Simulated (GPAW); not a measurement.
## Energy-loss spectra of KBr at finite momentum

Aim: the loss function of KBr against energy and momentum transfer, as electron energy-loss or inelastic X-ray scattering sees it.

Program: GPAW 26.7.0. Level of theory: DFT, PBE, plane-wave PAW (GPAW data sets), scalar-relativistic, RPA, finite momentum transfer. Results are calculated unless marked as measured.

## (1) The structure

It takes space group Fm-3m (No. 225, cubic). The conventional cell has a = 6.600 Å, b = 6.600 Å, c = 6.600 Å, α = 90.00°, β = 90.00°, γ = 90.00°. Br has 6 K at 3.30 Å nearest. K has 6 Br at 3.30 Å nearest. Farther neighbours and most contacts between anions are not listed.

As a file:

```cif
data_structure
_symmetry_space_group_name_H-M 'P 1'
_symmetry_Int_Tables_number 1
_cell_length_a 4.6669
_cell_length_b 4.6669
_cell_length_c 4.6669
_cell_angle_alpha 60.000
_cell_angle_beta 60.000
_cell_angle_gamma 60.000
_cell_volume 71.87
loop_
_atom_site_label
_atom_site_type_symbol
_atom_site_fract_x
_atom_site_fract_y
_atom_site_fract_z
_atom_site_occupancy
Br1 Br 0.50000 0.50000 0.50000 1
K2 K 0.00000 0.00000 0.00000 1
```

## (2) Ground state

First the ground state: is it a metal or has it a gap?

This step: DFT, PBE, plane-wave PAW (GPAW data sets), scalar-relativistic, ground state (GPAW 26.7.0).

The input, gs.py:

```python
from ase import Atoms
from ase.dft.bandgap import bandgap
from gpaw import GPAW, PW, FermiDirac

atoms = Atoms(['Br', 'K'],
              cell=[[0.000000000000, 3.300000000000, 3.300000000000],
                    [3.300000000000, 0.000000000000, 3.300000000000],
                    [3.300000000000, 3.300000000000, 0.000000000000]],
              scaled_positions=[[0.500000000000, 0.500000000000, 0.500000000000],
                                [0.000000000000, 0.000000000000, 0.000000000000]],
              pbc=[True, True, True])
atoms.calc = GPAW(mode=PW(450), xc='PBE', kpts={'size': (6, 6, 6), 'gamma': True},
                  occupations=FermiDirac(0.05), maxiter=150, txt='gs.txt')
print('energy (eV)', atoms.get_potential_energy())
print('Fermi level (eV)', atoms.calc.get_fermi_level())
print('valence electrons', atoms.calc.get_number_of_electrons())
print('gap (eV)', bandgap(atoms.calc, output=None)[0])
print('direct gap (eV)', bandgap(atoms.calc, direct=True, output=None)[0])
atoms.calc.write('gs.gpw')
```

Launch:

```sh
OMP_NUM_THREADS=1 python gs.py
```

Numbers of over 12 decimals in the logs are rounded to 6 here.

Output:

```text
__  _  _
 | _ |_)|_||  |
 |__||  | ||/\| - 26.7.0

Versions:
  Python: 3.12.14
  ASE:    3.29.0
  Numpy:  2.5.5
  Scipy:  1.18.1
  Libxc:  7.0.0

Input parameters:
  mode=PW(ecut=450.000000),
  kpts=MonkhorstPack(size=(6, 6, 6), gamma=True),
  maxiter=150,
  occupations=Occupations(name='fermi-dirac', width=0.05, fixmagmom=False),
  xc=XC(name='PBE')

Diagonalizing LCAO Hamiltonian
Converting LCAO to pw mode

[...]
|          1 |       -12.477 |     2.000 |
|          2 |       -11.459 |     2.000 |
[...]
|          7 |        -0.198 |     2.000 |
|          8 |         4.244 |     0.000 |

Gap: 4.441 eV
Transition (v -> c):
  (s=0, k=0, n=7, [0.00, 0.00, 0.00]) -> (s=0, k=0, n=8, [0.00, 0.00, 0.00])
No difference between direct/indirect transitions

--- standard output ---
energy (eV) -6.361286
Fermi level (eV) 1.613030
valence electrons 16.0
gap (eV) 4.441477
direct gap (eV) 4.441477
[key lines of the parts left out:]
Converged in 9 steps
Free energy:      -6.361286
dipole moment: (-24.049596, -24.049596, -24.049596)  # |e|*Ang
```

Elapsed: 4.6 s, on 1 thread of Arm Neoverse V2, shared host; peak memory 0.14 GiB.

Read-outs, printed or worked out from the files:

```
energy                 : -6.361 eV
Fermi energy           : 1.613 eV
gap on the k-mesh      : 4.441 eV
direct gap on the mesh : 4.441 eV
electrons              : 16
```

There is a gap, 4.44 eV on this mesh (points off the mesh can give less).

## (3) Bands for the response

The response needs many more empty bands than the density does.

This step: DFT, PBE, plane-wave PAW (GPAW data sets), scalar-relativistic, bands at fixed density (GPAW 26.7.0).

The input, nscf.py:

```python
from ase.dft.bandgap import bandgap
from gpaw import GPAW, FermiDirac

calc = GPAW('gs.gpw').fixed_density(kpts={'size': (16, 16, 16), 'gamma': True}, nbands=49, convergence={'bands': 43},
                                    occupations=FermiDirac(0.001), txt='nscf.txt')
print('gap (eV)', bandgap(calc, output=None)[0])
print('direct gap (eV)', bandgap(calc, direct=True, output=None)[0])
print('top band over the Fermi level (eV)', min(calc.get_eigenvalues(kpt=k)[42] for k in range(len(calc.get_ibz_k_points()))) - calc.get_fermi_level())
calc.write('full.gpw', mode='all')
```

Launch:

```sh
OMP_NUM_THREADS=1 python nscf.py
```

Output:

```text
Diagonalizing LCAO Hamiltonian
Converting LCAO to pw mode
convergence criteria:
- Maximum integral of absolute [eigenst]ate change: 4e-08 eV^2 / valence electron
maximum number of iterations: 150

SCF iterations
|iter     |      energy | eigst |  dens |
|iter:   1||             | +3.77 |       |
|iter:   2||             | +2.46 |       |
|iter:   3||             | +1.38 |       |
[...]
|iter:  14||             | -7.06 |       |
|iter:  15||             | -7.32 |       |
|iter:  16||             | -7.55c|       |
SCF steps: 16
  __  _  _
 | _ |_)|_||  |
 |__||  | ||/\| - 26.7.0

Versions:
  Python: 3.12.14
  ASE:    3.29.0
  Numpy:  2.5.5
  Scipy:  1.18.1
  Libxc:  7.0.0

Input parameters:
  mode=PW(ecut=450.000000),
  convergence={'bands': 43},
  gpts=array([24, 24, 24]),
  kpts=MonkhorstPack(size=(16, 16, 16), gamma=True),
  maxiter=150,
  nbands=49,
  occupations=Occupations(name='fermi-dirac', width=0.001, fixmagmom=False),
  parallel={},
  xc=XC(name='PBE')

--- standard output ---
gap (eV) 4.441477
direct gap (eV) 4.441477
top band over the Fermi level (eV) 30.056777
```

Elapsed: 3.9 min, on 1 thread; peak memory 0.36 GiB.

## (4) Loss at finite momentum

The inverse dielectric function at finite momentum is what electrons and inelastic X-rays measure.

This step: DFT, PBE, plane-wave PAW (GPAW data sets), scalar-relativistic, RPA, finite momentum transfer (GPAW 26.7.0).

The input, eels.py:

```python
import numpy as np
from gpaw.response.df import DielectricFunction

df = DielectricFunction('full.gpw', frequencies={'type': 'nonlinear', 'domega0': 0.03, 'omega2': 8},
                        ecut=50,
                        eta=0.1,
                        nbands=43,
                        txt='df.txt')
for i, q_c in enumerate([[0.0000000000, 0.0625000000, 0.0000000000], [0.0000000000, 0.1875000000, 0.0000000000], [0.0000000000, 0.3125000000, 0.0000000000], [0.0000000000, 0.5000000000, 0.0000000000], [0.0000000000, 0.7500000000, 0.0000000000], [0.0000000000, 1.0000000000, 0.0000000000]]):
    df.get_eels_spectrum(xc='RPA', q_c=np.array(q_c), filename=f'eels_{i}.csv')
```

Launch:

```sh
OMP_NUM_THREADS=1 python eels.py
```

Output:

```text
Using integrator: PointIntegrator
NonLinearFrequencyDescriptor(from 0.000 to 63.145 eV, 494 points)
Nonperiodic BCs:  [False False False]
Using integrator: PointIntegrator
NonLinearFrequencyDescriptor(from 0.000 to 63.145 eV, 494 points)
Nonperiodic BCs:  [False False False]

Calculating chi0 body with:
    Ground state adapter containing:
    Number of spins: 1
    Number of kpoints: 4096
    Number of irreducible kpoints: 145
    Number of completely occupied states: 8
    Number of partially occupied states: 8

    Linear response parametrization:
    q_c: [0.0, 0.0625, 0.0]
    Number of frequency points: 494
    Planewave cutoff: 50.0
    Number of bands: 43
    Number of planewaves: 59
    Broadening (eta): 0.1

Integrating chi0 body.

Symmetries of q_c:
    Direct symmetries (Uq -> q): 6
    Indirect symmetries (TUq -> q): 0
In total 6 allowed symmetries.

816 groups of equivalent kpoints. 80.078125% reduction.

Integral kind: spectral function
```

Elapsed: 4.3 min, on 1 thread; peak memory 0.32 GiB.

This step gave:

- centre of weight of the strongest loss peak in the window: 12.35 eV

The loss function −Im 1/ε(q,E) has structure finer than the step of the table below, so its rows give means over 2 eV, whole bins alone (the curve runs from 0 to 29.9 eV). Peaks (eV: height): q = 0.10 Å⁻¹ 11.4: 0.956, 12.8: 1.10, 24.7: 0.910, 27.6: 1.05; q = 0.31 Å⁻¹ 11.7: 0.905, 13.0: 1.04, 24.7: 0.903, 27.6: 0.970; q = 0.52 Å⁻¹ 13.0: 0.973, 16.9: 0.847, 24.7: 0.899, 27.6: 0.869; q = 0.82 Å⁻¹ 16.9: 0.793, 19.6: 0.733, 24.7: 0.853, 27.3: 0.812; q = 1.24 Å⁻¹ 19.3: 0.581, 21.1: 0.598, 24.7: 0.745, 27.6: 0.753.

The momentum lies along (0.58, -0.58, 0.58); shown as far as the bands summed reach, 30 eV. The loss function −Im 1/ε(q,E) by energy loss; means over each step:

```tsv
energy loss (eV)	q = 0.10 Å⁻¹	q = 0.31 Å⁻¹	q = 0.52 Å⁻¹	q = 0.82 Å⁻¹	q = 1.24 Å⁻¹
2	0.00149	0.00137	0.00119	9.0e-4	5.7e-4
4	0.0131	0.00819	0.00416	0.00251	0.00154
6	0.0855	0.0767	0.0593	0.0318	0.0123
8	0.284	0.269	0.236	0.174	0.0948
10	0.336	0.326	0.301	0.241	0.148
12	0.888	0.833	0.741	0.555	0.294
14	0.403	0.391	0.362	0.296	0.198
16	0.475	0.475	0.475	0.447	0.317
18	0.491	0.503	0.513	0.505	0.385
20	0.637	0.649	0.668	0.662	0.531
22	0.547	0.558	0.566	0.575	0.541
24	0.610	0.601	0.601	0.604	0.602
26	0.502	0.505	0.500	0.506	0.522
28	0.746	0.721	0.686	0.653	0.622
```

## (5) Results

| Quantity | Value |
| --- | --- |
| centre of weight of the strongest loss peak in the window (loss at finite momentum, q = 0.10 per Å) | 12.3 eV |

In words: At q = 0.10 Å⁻¹ the loss function has distinct maxima near 12.9 eV, 16.9 eV, 24.7 eV and 27.6 eV. Loss at finite momentum: the centre of weight of the main loss peak, taken over the points above half height, moves from 12.3 eV at q = 0.10 Å⁻¹ to 12.4 eV at 0.52 Å⁻¹. Heights and fine structure depend on the k-mesh and the broadening typed. The window ends at 30 eV, and stronger loss can lie above it. Excitons are missing, and the PBE gap sets the onset of loss too low as a rule.

[Machine, clock and banner lines and Python warnings are left out of the logs.]

[Logs are printed without paths, hosts, clocks, repeated set-up lines and the standing remarks that a program may print on its own settings, such as how far it seeks lower states.]

[Hosts, paths, dates, database ids (printed as entryN), source tags and the programs' standing remarks are cut or masked in the printed files.]
